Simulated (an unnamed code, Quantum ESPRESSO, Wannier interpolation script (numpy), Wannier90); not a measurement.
# Spin Hall response of Li3Bi

Wanted: a Wannier model of Li3Bi with spin–orbit coupling and its spin Hall conductivity.

Program: the unnamed code. Level of theory: PBEsol, plane waves, spinors with spin–orbit coupling; Wannier interpolation. Results are calculated unless marked as measured.

## 1. The starting structure

It takes space group Fm-3m (No. 225, cubic). Conventional cell: a = 6.691 Å, b = 6.691 Å, c = 6.691 Å, α = 90.00°, β = 90.00°, γ = 90.00°. Nearest to Li lie 4 Bi at 2.90 Å and 4 Li at 2.90 Å. Li has 8 Li at 2.90 Å nearest. Nearest to Bi lie 8 Li at 2.90 Å. Farther neighbours are not listed.

The cell is taken from the Materials Project. The cell comes from a database of computed structures and need not be a phase that has been made.

## 2. Self-consistent run

Without spin–orbit coupling the spin Hall conductivity of a non-magnetic crystal vanishes, so the run uses two-component states. It also sets the energy scale for the windows of the Wannier step. A path through the zone is solved too, as a test for the model.

Contents of input.yaml:

```yaml
crystal:
  lattice:
    - [0.0, 3.3454961995, 3.3454961995]
    - [3.3454961995, 0.0, 3.3454961995]
    - [3.3454961995, 3.3454961995, 0.0]
  atoms:
    - { symbol: Li, position: [0.75, 0.75, 0.75] }
    - { symbol: Li, position: [0.5, 0.5, 0.5] }
    - { symbol: Li, position: [0.25, 0.25, 0.25] }
    - { symbol: Bi, position: [0.0, 0.0, 0.0] }
kpoints:
  mp_grid: { grid: [5, 5, 5] }
  band_path:
    path:
      - [0.0, 0.0, 0.0]
      - [0.5, 0.0, 0.5]
      - [0.625, 0.25, 0.625]
      - [0.375, 0.375, 0.75]
      - [0.0, 0.0, 0.0]
      - [0.5, 0.5, 0.5]
    npoints: 15
scf:
  occupations: { method: fermi_dirac, width: 0.05 }
  n_extra_bands: 26
  max_iter: 120
hamiltonian:
  xc: pbesol
magnetization:
  noncollinear: true
  spin_orbit: true
output:
  write_bands: true
  eigenvalues: true
checkpoint:
  write: ck
```

Started as:

```sh
> dft run input.yaml --threads 4 --pin off --max-ram 9216MiB --backend cpu --events-out ev --progress --plain --runs-dir out
```

Numbers of over 12 decimals in the logs are rounded to 6 here.

What it wrote:

```text
scf.n_extra_bands = 26 over 24 filled bands (N_el = 24.0): the run solves 50 bands
Engine: dft, aarch64-unknown-linux-gnu
Pseudopotentials: kind: paw_fr
Pseudopotential: Li, paw_fr, valence charge 3, recommended cutoff 420 eV (normal), Li.paw#standard-fr
Pseudopotential: Bi, paw_fr, valence charge 15, recommended cutoff 420 eV (normal), Bi.paw#standard-fr
Functional definition: PBEsol
  exchange = pbesol_x
  correlation = pbesol_c
non-collinear run that drives no moment, with spin-orbit: no starting moment large enough to seed its density (crystal.atoms[].spin), no starting occupations that ask for one, no magnetisation constraint and no magnetic field, so the semilocal B_xc is pinned to zero
Crystal: 4 atoms, lattice volume = 74.888 Å³
Basis set: ecut = 420 eV, 1459 PW (Γ)
Bands: 50, of which v1, the nominal top of the filled ones, is band 24 counted from 1 (23 counted from 0)
Symmetry: 48 space group operations + 48 with time reversal
Magnetic group: BNS 225.117 (UNI 1619), of the structure as read, at distance tolerance 4.2e-5 Å
k-points: 10 of 125
Projection manifold: j_resolved (fully-relativistic pseudo-atomic orbitals)
Non-local potential: Li, projectors of the file, l = 0: 3, l = 1: 4, l = 2: 2
Non-local potential: Bi, projectors of the file, l = 0: 2, l = 1: 4, l = 2: 4, l = 3: 4
PAW form: soft (Blöchl's): semilocal exchange-correlation on the pseudo side does not see the compensation charge
PAW frozen core: Bi, regenerated for the run's functional, and the local potential with it (the file was generated under x = pbe(κ = 0.804, μ = 0.219515), c = pbe(β = 0.066725))
PAW one-centre angular grid: Li, 110 points (default); XC on 64 Gauss nodes
PAW one-centre angular grid: Bi, 590 points (default); XC on 64 Gauss nodes
Initial density: superposition of atomic densities (chi_scale 0.1, normalization cell, long waves kept (reshape's long-wave potential 0.00 eV rms))
Initial wavefunctions: pseudopotential atomic-orbital guess
Functional: x = pbesol(κ = 0.804, μ = 0.123457), c = pbesol(β = 0.046)
SCF iter   1: F=—  HF=-12894.301054 eV  |F-HF|=—  |Δ(HF+E_count)|=         —  Δρ=2.40e-2  dr2=6.16e-1  dr2_m=0.00e0 (ungated)  ethr=3.10e-3  |M|=0.00e0 ∫|m|=0.00e0 μB  |m|>n=0.0e0 m-floor=0.0e0 τ_xc=0.0e0  β_m=0.30  ⟨swp⟩=5.9  Hψ=1169  notcnv=0  defer=122
preconditioner: auto → Kerker (q_TF=auto, 2.257 Å⁻¹)  [metal: Δε(μ)=0.137 eV  Ē_g=11.606 eV  σ=0.050 eV  W_gap=0.49  n_scr=14 (ndim 8)  ℏωp=12.1 eV  f_vac=0.000  D(μ)=0.66/eV (n_scr^D=0)]
spin=Noncollinear: Kerker preconditioning applied to the charge; magnetization (m_x, m_y, m_z) channels mix plain (no charge-response kernel on spin).
SCF iter   2: F=—  HF=-12894.165417 eV  |F-HF|=—  |Δ(HF+E_count)|=   1.36e-1  Δρ=1.74e-2  dr2=3.18e-1  dr2_m=0.00e0 (ungated)  ethr=2.57e-3  |M|=0.00e0 ∫|m|=0.00e0 μB  |m|>n=0.0e0 m-floor=0.0e0 τ_xc=0.0e0  β_m=0.65  ⟨swp⟩=2.0  Hψ=313  notcnv=0  defer=152
preconditioner: auto → none  [insulator: Δε(μ)=0.208 eV  Ē_g=11.687 eV  σ=0.050 eV  W_gap=0.61  n_scr=14 (ndim 8)  ℏωp=12.1 eV  f_vac=0.000  D(μ)=0.52/eV (n_scr^D=0)  ε∞_Penn≈2.1]
SCF iter   3: F=—  HF=-12894.055106 eV  |F-HF|=—  |Δ(HF+E_count)|=   1.10e-1  Δρ=2.03e-3  dr2=4.51e-3  dr2_m=0.00e0 (ungated)  ethr=1.33e-3  |M|=0.00e0 ∫|m|=0.00e0 μB  |m|>n=0.0e0 m-floor=0.0e0 τ_xc=0.0e0  β_m=0.74  ⟨swp⟩=2.3  Hψ=287  notcnv=0  defer=182
SCF iter   4: F=—  HF=-12894.054575 eV  |F-HF|=—  |Δ(HF+E_count)|=   5.31e-4  Δρ=7.78e-4  dr2=1.01e-3  dr2_m=0.00e0 (ungated)  ethr=1.88e-5  |M|=0.00e0 ∫|m|=0.00e0 μB  |m|>n=0.0e0 m-floor=0.0e0 τ_xc=0.0e0  β_m=0.67  ⟨swp⟩=2.0  Hψ=252  notcnv=0  defer=188
SCF iter   5: F=—  HF=-12894.054252 eV  |F-HF|=—  |Δ(HF+E_count)|=   3.23e-4  Δρ=1.02e-4  dr2=8.73e-6  dr2_m=0.00e0 (ungated)  ethr=4.20e-6  |M|=0.00e0 ∫|m|=0.00e0 μB  |m|>n=0.0e0 m-floor=0.0e0 τ_xc=0.0e0  β_m=0.82  ⟨swp⟩=2.9  Hψ=247  notcnv=0  defer=188
SCF iter   6: F=—  HF=-12894.054274 eV  |F-HF|=—  |Δ(HF+E_count)|=   2.20e-5  Δρ=6.46e-6  dr2=4.06e-8  dr2_m=0.00e0 (ungated)  ethr=4.17e-10  |M|=0.00e0 ∫|m|=0.00e0 μB  |m|>n=0.0e0 m-floor=0.0e0 τ_xc=0.0e0  β_m=0.87  ⟨swp⟩=10.6  Hψ=1689  notcnv=0
SCF iter   7: F=-12894.054274 eV  HF=-12894.054274 eV  |F-HF|=3.11e-10  |Δ(HF+E_count)|=   7.02e-9  Δρ=6.08e-7  dr2=5.99e-10  dr2_m=0.00e0 (ungated)  ethr=1.69e-10  |M|=0.00e0 ∫|m|=0.00e0 μB  |m|>n=0.0e0 m-floor=0.0e0 τ_xc=0.0e0  ⟨swp⟩=1.1  Hψ=486  notcnv=0
SCF 1 converged in 7 iterations: F = -12894.054274 eV  dr2 = 5.99e-10
  greatest PAW one-centre occupation: 1.000 electrons in one spin orbital (limit 2), on the Li atom at site 2 (counted from 0), in its partial waves of l = 0
NSCF: frozen V_eff on 76 k-points
SCF converged after 7 iterations
Magnetization: |M| = 0.0000 μB,  M = (+0.0000, +0.0000, +0.0000) μB
Absolute magnetization: 0.0000 μB (∫|m|)
  site 0: m = (+0.0000, +0.0000, +0.0000) μB, |m| = 0.0000 μB  (R = 1.20 Å)
  site 1: m = (+0.0000, +0.0000, +0.0000) μB, |m| = 0.0000 μB  (R = 1.20 Å)
  site 2: m = (+0.0000, +0.0000, +0.0000) μB, |m| = 0.0000 μB  (R = 1.20 Å)
  site 3: m = (+0.0000, +0.0000, +0.0000) μB, |m| = 0.0000 μB  (R = 1.20 Å)
Free energy (F): -12894.054274 eV
Harris-Foulkes:  -12894.054274 eV  (|F-HF|=3.11e-10)
Internal energy: -12894.050594 eV  (E = F + TS)
E sigma→0 (E₀):  -12894.052434 eV
Entropy (-TS):   -0.003679 eV (-0.920 meV/atom)
Fermi energy:    6.533038 eV
--- Per-component energies (eV) ---
  E_band       = -381.258933
  E_kinetic    = 371.790319
  E_local      = -2050.657405  (includes V_loc(G=0)·N_el)
  E_nonlocal   = 460.732192
  E_hartree    = 673.496384
  E_xc         = -182.159043
  E_vxc        = -185.599569  (∫ρ·V_xc dr)
  E_paw        = -10611.073805  (= ΣΔE_a)
  E_vpaw       = -324.516205  (= ΣTr[D̂ρ^β])
  E_aug_tail   = -0.000373  (compensation charges beyond the density's cutoff)
  E_ewald      = -1556.281022
  E_core_change = 0.102159  (= ΣΔE_core)
  E_smearing   = -0.003679  (= −TS)
  E_closure    = 0.000000  (closes the sum)
  Σ components = -12894.054274   (vs F -12894.054274, Δ=0.00e0)
--- Band table (eV; the first three rows and the last of 10) ---
  k-point 0: bands = [... 20 lower, 6.5761, 6.5761, 6.5761, 6.5761, 7.0432, 7.0432, 8.9106, 8.9106, ... 22 higher]
  k-point 1: bands = [... 20 lower, 5.2401, 5.2401, 6.2099, 6.2099, 7.6986, 7.6986, 9.0303, 9.0303, ... 22 higher]
  k-point 2: bands = [... 20 lower, 4.7776, 4.7776, 5.8744, 5.8744, 7.6543, 7.6543, 8.2472, 8.2472, ... 22 higher]
  k-point 9: bands = [... 20 lower, 3.4381, 3.4381, 4.1090, 4.1090, 8.0406, 8.0406, 9.1955, 9.1955, ... 22 higher]
```

Elapsed: 14 s, on 4 threads of Arm Neoverse V1, shared host; peak memory 0.63 GiB; 51 s of CPU time.

Read from the output:

| Quantity | Value |
| --- | --- |
| Fermi energy | 6.533 eV |

The run, held to time reversal, converged; its Fermi energy lies at 6.53 eV on this program's zero.

## 3. Overlaps and projections

Hall sums need up to millions of k-points, far too many to solve directly. Wannier functions carry the Hamiltonian from a coarse mesh to any point. States in the frozen window are kept exactly on the mesh, and the wide outer window gives the s and p orbitals states to project on.

Trial orbitals: Li 2s, Li 2p, Bi 6s and Bi 6p (32 spinor functions). The windows are counted from the Fermi energy of the run before: outer to 35.3 eV above it, frozen to 2.0 eV.

input.yaml, the sections that differ from step 2:

```yaml
kpoints:
  mp_grid: { grid: [5, 5, 5] }
checkpoint:
  read: ck
output:
  wannier:
    kmesh: [3, 3, 3]
    projections:
      - { species: Li, l: s, shell: 2 }
      - { species: Li, l: p, shell: 2 }
      - { species: Bi, l: s, shell: 6 }
      - { species: Bi, l: p, shell: 6 }
    seedname: w
    disentanglement: { window: [-4.77, 41.82], frozen_window: [-4.77, 8.53] }
# crystal, scf, hamiltonian, magnetization: as in step 2
```

What it wrote:

```text
Li: the file doesn't list 2p, so it is added from the neutral free atom; the dataset's partial waves leave at most 2.1e-5 of an orbital's norm unspanned inside its sphere
[...]
Crystal: 4 atoms, lattice volume = 74.888 Å³
Basis set: ecut = 420 eV, 1459 PW (Γ)
Bands: 50, of which v1, the nominal top of the filled ones, is band 24 counted from 1 (23 counted from 0)
Symmetry: 48 space group operations + 48 with time reversal
[...]
k-points: 10 of 125
Projection manifold: j_resolved (fully-relativistic pseudo-atomic orbitals)
[...]
Stability of the state it starts from, as read at its close in the noncollinear treatment: not read negative (Ritz values of 1 − χ₀K, real part plus size of imaginary part, from 0.97 to 1.2, by its mixing steps under the symmetry group of the SCF that read it)
[...]
iter 1 solved again at ethr=2.78e-6 eV; its pass at ethr=3.10e-3 eV (dr2=6.66e-4 eV) is discarded
SCF iter   1: F=—  HF=-12894.054250 eV  |F-HF|=—  |Δ(HF+E_count)|=         —  Δρ=2.21e-6  dr2=2.41e-9  dr2_m=0.00e0 (ungated)  ethr=2.78e-6  |M|=0.00e0 ∫|m|=0.00e0 μB  |m|>n=0.0e0 m-floor=0.0e0 τ_xc=0.0e0  β_m=0.30  ⟨swp⟩=5.7  Hψ=1806  notcnv=0  defer=2
eigensolver tolerance schedule: the retry pair's looser diagonalisation over-reported the residual by 276404.37 of it (diagonalisation noise at an unbounded share of the residual, at the tolerance the schedule requests for it); recorded, not acted on — ethr = c·dr2/N_el stays at c = 1.0e-1
[...]
SCF iter   2: F=—  HF=-12894.054274 eV  |F-HF|=—  |Δ(HF+E_count)|=   2.34e-5  Δρ=8.18e-7  dr2=2.31e-10  dr2_m=0.00e0 (ungated)  ethr=1.00e-11  |M|=0.00e0 ∫|m|=0.00e0 μB  |m|>n=0.0e0 m-floor=0.0e0 τ_xc=0.0e0  β_m=0.28  ⟨swp⟩=9.4  Hψ=1395  notcnv=0
SCF iter   3: F=-12894.054274 eV  HF=-12894.054274 eV  |F-HF|=2.00e-11  |Δ(HF+E_count)|=  3.27e-11  Δρ=6.09e-7  dr2=1.21e-10  dr2_m=0.00e0 (ungated)  ethr=1.00e-12  |M|=0.00e0 ∫|m|=0.00e0 μB  |m|>n=0.0e0 m-floor=0.0e0 τ_xc=0.0e0  ⟨swp⟩=1.0  Hψ=550  notcnv=0
SCF 1 converged in 3 iterations: F = -12894.054274 eV  dr2 = 1.21e-10
[...]
NSCF: frozen V_eff on 6 k-points
the Wannier pass solved 6 of the 27 points of its mesh, and has the states at the others by symmetry: states obtained by the crystal's operations at points that were solved too leave a residual of 5.04e-13 eV (read by the count's bands and the next), within 4.76e-6 eV
[...]
SCF converged after 3 iterations
Magnetization: |M| = 0.0000 μB,  M = (+0.0000, +0.0000, +0.0000) μB
Absolute magnetization: 0.0000 μB (∫|m|)
  site 0: m = (+0.0000, +0.0000, +0.0000) μB, |m| = 0.0000 μB  (R = 1.20 Å)
  site 1: m = (+0.0000, +0.0000, +0.0000) μB, |m| = 0.0000 μB  (R = 1.20 Å)
  site 2: m = (+0.0000, +0.0000, +0.0000) μB, |m| = 0.0000 μB  (R = 1.20 Å)
  site 3: m = (+0.0000, +0.0000, +0.0000) μB, |m| = 0.0000 μB  (R = 1.20 Å)
Free energy (F): -12894.054274 eV
[...]
Internal energy: -12894.050594 eV  (E = F + TS)
E sigma→0 (E₀):  -12894.052434 eV
Entropy (-TS):   -0.003679 eV (-0.920 meV/atom)
Fermi energy:    6.533040 eV
[...]
--- Band table (eV; the first three rows and the last of 10) ---
  k-point 0: bands = [... 20 lower, 6.5761, 6.5761, 6.5761, 6.5761, 7.0432, 7.0432, 8.9106, 8.9106, ... 22 higher]
  k-point 1: bands = [... 20 lower, 5.2402, 5.2402, 6.2099, 6.2099, 7.6986, 7.6986, 9.0303, 9.0303, ... 22 higher]
  k-point 2: bands = [... 20 lower, 4.7776, 4.7776, 5.8744, 5.8744, 7.6543, 7.6543, 8.2472, 8.2472, ... 22 higher]
  k-point 9: bands = [... 20 lower, 3.4381, 3.4381, 4.1091, 4.1091, 8.0406, 8.0406, 9.1955, 9.1955, ... 22 higher]
```

The job ended after 15 s (4 threads; peak memory 0.78 GiB).

The run wrote the overlaps, projections and energies for the next step.

## 4. Berry-phase sums

Now the model is summed over the zone. Several meshes show the convergence; the finer ones use the symmetry of the state to skip equivalent points.

A script picks the subspace from the projections, lowers the spread by a short descent, and takes spin and orbital operators from the orthonormalised projections. Pairs of states closer than 0.02 eV are damped in the spin and orbital sums (the key broadening serves the optics alone). Meshes are rounded to multiples of the Wannier mesh, and the results are averaged over the point group, which imposes its zeros and equalities. The tops of the windows are set anew from the energies on the Wannier mesh. The key l_leaves_out drops the listed p shells from the orbital operator. 

Contents of berry.in:

```
seed = w
model = projections
fermi_energy = 6.53304
temperature = 100
threads = 4
electrons = 8
meshes = 24 24 24  54 54 54  81 81 81
reduce_mesh = true
outer_window = -4.77 38.98
frozen_window = -4.77 8.53
subspace_iterations = 15
spread_steps = 150
start = atomic
l_leaves_out = 4 5 6  # p shells of the metals
broadening = 0.1
bands_file = bands.tsv
path = 0 0 0  0.5 0 0.5  0.625 0.25 0.625  0.375 0.375 0.75  0 0 0  0.5 0.5 0.5
check_window = 1.5
```

Started as:

```sh
> python berry.py berry.in
```

What it wrote:

```text
Wannier interpolation of Berry-phase quantities

 bands 128, functions 32, k-points 27 (3 3 3), neighbours 8
 states in the outer window: 90 to 110; frozen: 10 to 14
 subspace: Omega_I = 31.5683 A^2 after 15 iterations; least singular value of the projections 1.18e-01; spread descent 14 steps; share on the trial orbitals 0.9686
 total spread 51.2664 A^2
   n      centre (A)                     spread (A^2)
   1    5.0182    5.0182    5.0182     1.6654
   2    5.0182    5.0182    5.0182     1.6654
   3    3.3455    3.3455    3.3455     1.8158
   4    3.3455    3.3455    3.3455     1.8158
   5    1.6727    1.6727    1.6727     1.6654
   6    1.6727    1.6727    1.6727     1.6654
[...]
sums are averaged over 96 operations of the point group (48 with time reversal)
 Fermi level of the model for 8 electrons at 100 K: 6.4247 eV (-108 meV from the typed one)

 bands on the path within 1.5 eV of the Fermi level: miss against the run's own, r.m.s. 109.4 meV, largest 406 meV (464 levels)
 model ready after 6 s

 anomalous Hall conductivity at the Fermi level (S/cm)
   mesh            T = 0: yz          zx          xy    |  T: yz          zx          xy       seconds   points summed
   24   24   24          0.0         0.0         0.0  |         0.0         0.0         0.0       8.5     13824
   54   54   54          0.0         0.0         0.0  |         0.0         0.0         0.0       3.3      5265
   81   81   81          0.0         0.0         0.0  |         0.0         0.0         0.0       9.1     15120
 mesh 24 24 24: spin Hall z:xy x:yz y:zx      68.5      68.5      68.5; orbital     -83.6     -83.6     -83.6; Nernst   0.000   0.000   0.000
 mesh 54 54 54: spin Hall z:xy x:yz y:zx      71.2      71.2      71.2; orbital     -79.5     -79.5     -79.5; Nernst   0.000   0.000   0.000
 mesh 81 81 81: spin Hall z:xy x:yz y:zx      71.2      71.2      71.2; orbital     -79.7     -79.7     -79.7; Nernst   0.000   0.000   0.000
 largest part removed by the averaging on the shifted mesh 24 24 24 (noise of model and mesh): ahc 0, shc 6, ohc 5

 at the Fermi level, T = 100 K: states below 8.000, density of states 0.183 /eV a cell
[...]
plasma energies xx yy zz (eV):    1.071    1.071    1.071
[...]
spin Hall conductivity ((hbar/e) S/cm); rows current, columns field
   x         0.0        0.0        0.0
             0.0        0.0       71.2
             0.0      -71.2        0.0
   y         0.0        0.0      -71.2
             0.0        0.0        0.0
            71.2        0.0        0.0
   z         0.0       71.2        0.0
           -71.2        0.0        0.0
             0.0        0.0        0.0
 orbital (atom-centred) Hall conductivity ((hbar/e) S/cm); rows current, columns field
   x         0.0        0.0        0.0
             0.0        0.0      -79.7
             0.0       79.7        0.0
   y         0.0        0.0       79.7
             0.0        0.0        0.0
           -79.7        0.0        0.0
   z         0.0      -79.7        0.0
            79.7        0.0        0.0
             0.0        0.0        0.0
[...]
done after 27 s
```

The job ended after 28 s (4 threads; peak memory 0.31 GiB).

The model misses the run's bands near the Fermi energy by more than 50 meV r.m.s. or 400 meV, so its sums are not taken as properties.

This step gave:

* least singular value of the projections: 0.1180
* miss along the path near the Fermi energy, r.m.s.: 0.1094 eV
* miss along the path near the Fermi energy, largest: 0.4064 eV

(Continued in part 2 of 2.)

[Logs and program files are shortened in this print: banners, set-up blocks, solver, clock and traceback lines can be left out without a mark of their own.]

[Logs are printed without paths, hosts, clocks, repeated set-up lines and the standing remarks that a program may print on its own settings, such as how far it seeks lower states.]

[Hosts, paths, dates, database ids (printed as entryN), source tags and the programs' standing remarks are cut or masked in the printed files.]

[Where a cell is said to come from a database of computed structures, the database is the Materials Project.]

[Lattice constants of own cells that a recipe calls measured were typed without a cited source.]

[This study's Quantum ESPRESSO runs used version 7.5.]
